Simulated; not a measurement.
**SbAs (model structure): second-harmonic generation and kin**

How strongly does SbAs (model structure) double the frequency of light? The structure is a model built here, which may or may not match a known phase.

Method: DFT, PBE, plane-wave PAW, default files, scalar-relativistic, independent-particle optical response without local fields.

This is a report of a sequence of runs, with most program output left out.

**1. The starting structure**

The cell holds 2 atoms: 1 Sb and 1 As. Cell: a = 4.048 Å, b = 4.048 Å, c = 26.632 Å, α = 90.0°, β = 90.0°, γ = 60.0°. All Bi replaced by As in a single layer of BiSb. Vacuum lies along c. The height across the vacuum is the one that the program set for its solve, not the one typed.

**2. Relaxation**

The structure was built or cut out here, so it is relaxed before any spectrum is computed.

This step: DFT, PBE, plane-wave PAW, default files, scalar-relativistic, relaxation.

File input.yaml:

```yaml
crystal:
  lattice:
    - [4.04766922, 0.0, 0.0]
    - [2.02383461, 3.50538437, 0.0]
    - [0.0, 0.0, 17.55749934]
  atoms:
    - { symbol: Sb, position: [0.0, 0.0, 0.54032064] }
    - { symbol: As, position: [0.33333333, 0.33333333, 0.45967936] }
  periodic: [true, true, false]
kpoints:
  mp_grid: { grid: [8, 8, 1] }
scf:
  occupations: { method: fermi_dirac, width: 0.05 }
hamiltonian:
  xc: pbe
  pseudopotentials: { kind: paw }
output:
  forces: true
  stress: true
relax:
  f_tol: 0.02
  max_steps: 50
  cell: {}
```

Started as:

```bash
> dft run input.yaml --threads 4 --pin off --max-ram 8192MiB --backend cpu --events-out ev --progress --plain --runs-dir out
```

It took 15 s on 4 threads of Intel Xeon Platinum 8488C (Sapphire Rapids), shared host; peak memory 0.76 GiB; 34 s of CPU time.

With the open boundary the program solves in a cell lengthened to 26.6 Å along the normal; volumes below are of that cell.

The steps of the relaxation:

| step | energy less that of the first step (eV) | largest force component (eV/Å) | volume (Å³) |
| --- | --- | --- | --- |
| 1 | 0.0000 | 0.3343 | 377.87 |
| 2 | 0.0211 | 1.3365 | 353.68 |
| 3 | -0.0496 | 0.1257 | 365.99 |
| 4 | -0.0763 | 0.3023 | 351.19 |
| 5 | -0.0840 | 0.0176 | 345.61 |
| 6 | -0.0841 | 0.0006 | 345.08 |
| 7* | -0.0832 | 0.0004 | 345.08 |

Relaxation steps marked * repeat the geometry before them on a plane-wave basis chosen anew for their cell, so energy and pressure can jump there. Relaxation step 2 was tried and not accepted.

The run keeps the 6 symmetry operations that it works with, so distortions that break them were not tested.

| cell as run | before | after | change |
| --- | --- | --- | --- |
| a (Å) | 4.048 | 3.868 | -4.4 % |
| b (Å) | 4.048 | 3.868 | -4.4 % |

The atoms that moved most (Å, along periodic axes as changes of fractional coordinates times the final cell, across vacuum about the mean position):

| atom | dx | dy | dz | length |
| --- | --- | --- | --- | --- |
| Sb1 | 0.000 | 0.000 | 0.046 | 0.046 |
| As2 | 0.000 | 0.000 | -0.046 | 0.046 |

Final coordinates:

```xyz
2
Lattice="3.8681 0.0000 0.0000 1.9340 3.3499 0.0000 0.0000 0.0000 26.6317" Properties=species:S:1:pos:R:3
Sb    0.0000    0.0000    9.5325
As    1.9340    1.1166    8.0250
```

The relaxation ends with a largest force component of 4.4e-4 eV/Å.

**3. Ground state and bands**

First the ground state: is it a metal or has it a gap?

This step: DFT, PBE, plane-wave PAW, default files, scalar-relativistic, ground state.

File input.yaml:

```yaml
crystal:
  lattice:
    - [3.8680899683, 0.0, 0.0]
    - [1.9340449841, 3.3498641767, 0.0]
    - [0.0, 0.0, 26.6317184408]
  atoms:
    - { symbol: Sb, position: [0.0, 0.0, 0.3579373131] }
    - { symbol: As, position: [0.3333333333, 0.3333333333, 0.3013329244] }
  periodic: [true, true, false]
kpoints:
  mp_grid: { grid: [8, 8, 1] }
  band_path:
    path:
      - [0.0, 0.0, 0.0]
      - [0.0, -0.5, 0.0]
      - [0.33333333, -0.33333333, 0.0]
      - [0.0, 0.0, 0.0]
    npoints: 20
scf:
  occupations: { method: fermi_dirac, width: 0.05 }
  n_extra_bands: 6
hamiltonian:
  xc: pbe
  pseudopotentials: { kind: paw }
output:
  forces: true
  stress: true
  populations: true
  write_bands: true
  write_density: true
  write_potential: true
  elf: true
  volumetric_format: npy
```

Elapsed: 4.7 s, on 4 threads; peak memory 0.82 GiB.

Read-outs, printed or worked out from the files:

```
free energy                  : -11340.5344 eV
Fermi energy                 : -4.409 eV
gap by band count            : 1.577 eV
electrons                    : 30
symmetry operations          : 6
gap on the path              : 1.504 eV
least direct gap on the path : 1.738 eV
```

There is a gap, 1.50 eV on the path.

**4. Spectrum**

With the density converged, the vertical transitions are summed over the zone.

This step: DFT, PBE, plane-wave PAW, default files, scalar-relativistic, independent-particle optical response without local fields.

input.yaml, the sections that differ from step 3:

```yaml
kpoints:
  mp_grid: { grid: [8, 8, 1] }
scf:
  occupations: { method: fixed }
output:
  optics:
    e_range: [0, 20]
    de: 0.05
    sigma: 0.1
    nscf_kmesh: { grid: [15, 15, 1] }
    bands: { spectra_wanted_up_to: 20 }
# crystal, hamiltonian: as in step 3
```

Elapsed: 44 s, on 4 threads; peak memory 1.6 GiB.

Numbers from this step:

| Quantity | Value |
| --- | --- |
| static polarisability along x | 5.476 Å |
| onset (0.5 % absorbance, or the direct gap if higher) | 1.738 eV |
| strongest absorbance peak | 3.355 eV |
| peak absorbance | 24.19 % |
| least direct gap on the mesh | 1.738 eV |
| bands summed | 111 |
| spectra valid up to | 26.78 eV |
| program's estimate of the k-sum error in Im epsilon | 0.06 % |
| electrons in the f-sum | 15.50 |

The absorbance of the free sheet, E ∥ x or y has structure finer than the step of the table below, so its rows give means over 0.5 eV, whole bins alone (the curve runs from 0 to 20 eV). Peaks (eV: height): 2.70: 22.5, 3.35: 24.2, 4.25: 14.9.

Table of absorbance of the free sheet, E ∥ x or y by photon energy; means over each step:

| photon energy (eV) | absorbance of the free sheet, E ∥ x or y (%) |
| --- | --- |
| 1.0 | 0 |
| 1.5 | 0.189 |
| 2.0 | 4.40 |
| 2.5 | 12.2 |
| 3.0 | 17.0 |
| 3.5 | 19.0 |
| 4.0 | 11.8 |
| 4.5 | 12.2 |
| 5.0 | 11.5 |
| 5.5 | 6.98 |
| 6.0 | 3.64 |
| 6.5 | 3.29 |
| 7.0 | 4.31 |
| 7.5 | 4.92 |
| 8.0 | 3.58 |
| 8.5 | 2.90 |
| 9.0 | 3.19 |
| 9.5 | 3.89 |
| 10.0 | 3.29 |
| 10.5 | 2.89 |
| 11.0 | 2.41 |
| 11.5 | 1.87 |
| 12.0 | 1.60 |
| 12.5 | 1.43 |
| 13.0 | 1.25 |
| 13.5 | 1.32 |
| 14.0 | 1.44 |
| 14.5 | 1.46 |
| 15.0 | 1.22 |
| 15.5 | 1.15 |
| 16.0 | 0.821 |
| 16.5 | 0.595 |
| 17.0 | 0.579 |
| 17.5 | 0.566 |
| 18.0 | 0.460 |
| 18.5 | 0.454 |
| 19.0 | 0.447 |
| 19.5 | 0.443 |

**5. Second-order susceptibility**

Perturbation theory gives the static χ(2) as a third derivative of the energy, with local fields and without empty bands; it vanishes with a centre of inversion.

This step: DFT, PBE, plane-wave PAW, default files, scalar-relativistic, static second-order response by perturbation theory.

input.yaml, the sections that differ from step 4:

```yaml
dielectric:
  raman: true
# crystal, kpoints, scf, hamiltonian: as in step 4
# output: removed
```

Elapsed: 5.2 min, on 4 threads; peak memory 2.5 GiB.

Numbers from this step:

| Item | Value |
| --- | --- |
| largest chi(2) component at low energy | 63.15 nm pm/V |

Static second-order susceptibility; symmetry ties some of these components together, cell value times cell height. Chi2, by row:

| component | χ(2) (nm·pm/V) |
| --- | --- |
| xxy | 63.15 |
| xxz | -1.13 |
| yyy | -63.15 |
| yyz | -1.13 |

**6. Summary of results**

```
gap on the path                                                      : 1.50 eV
least direct gap on the path                                         : 1.74 eV
static polarisability along x                                        : 5.48 Å
onset (0.5 % absorbance, or the direct gap if higher)                : 1.74 eV
strongest absorbance peak                                            : 3.36 eV
peak absorbance                                                      : 24.2 %
largest chi(2) component at low energy (second-order susceptibility) : 63.1 nm pm/V
```

The largest component at low energy is 63.1 nm pm/V. In the base spectrum excitons and phonon-assisted transitions are missing, and so are local fields; PBE gaps are as a rule too small, which pulls the onset down and the polarisability up. In the base run ε includes the program's bounded estimate of what the bands above those summed add. Spin-orbit coupling is left out although heavy atoms are present. In the base run the cell is 26.6 Å high, and the in-plane polarisability is (ε − 1) times that height over 4π; a run in another cell uses its own height. Besides steps told in other documents, this task had 1 step that the program refused or didn't finish; those not told in a step above aren't shown.

[Logs are printed without paths, hosts, clocks, repeated set-up lines and the standing remarks that a program may print on its own settings, such as how far it seeks lower states.]

[Hosts, paths, dates, database ids (printed as entryN), source tags and the programs' standing remarks are cut or masked in the printed files.]
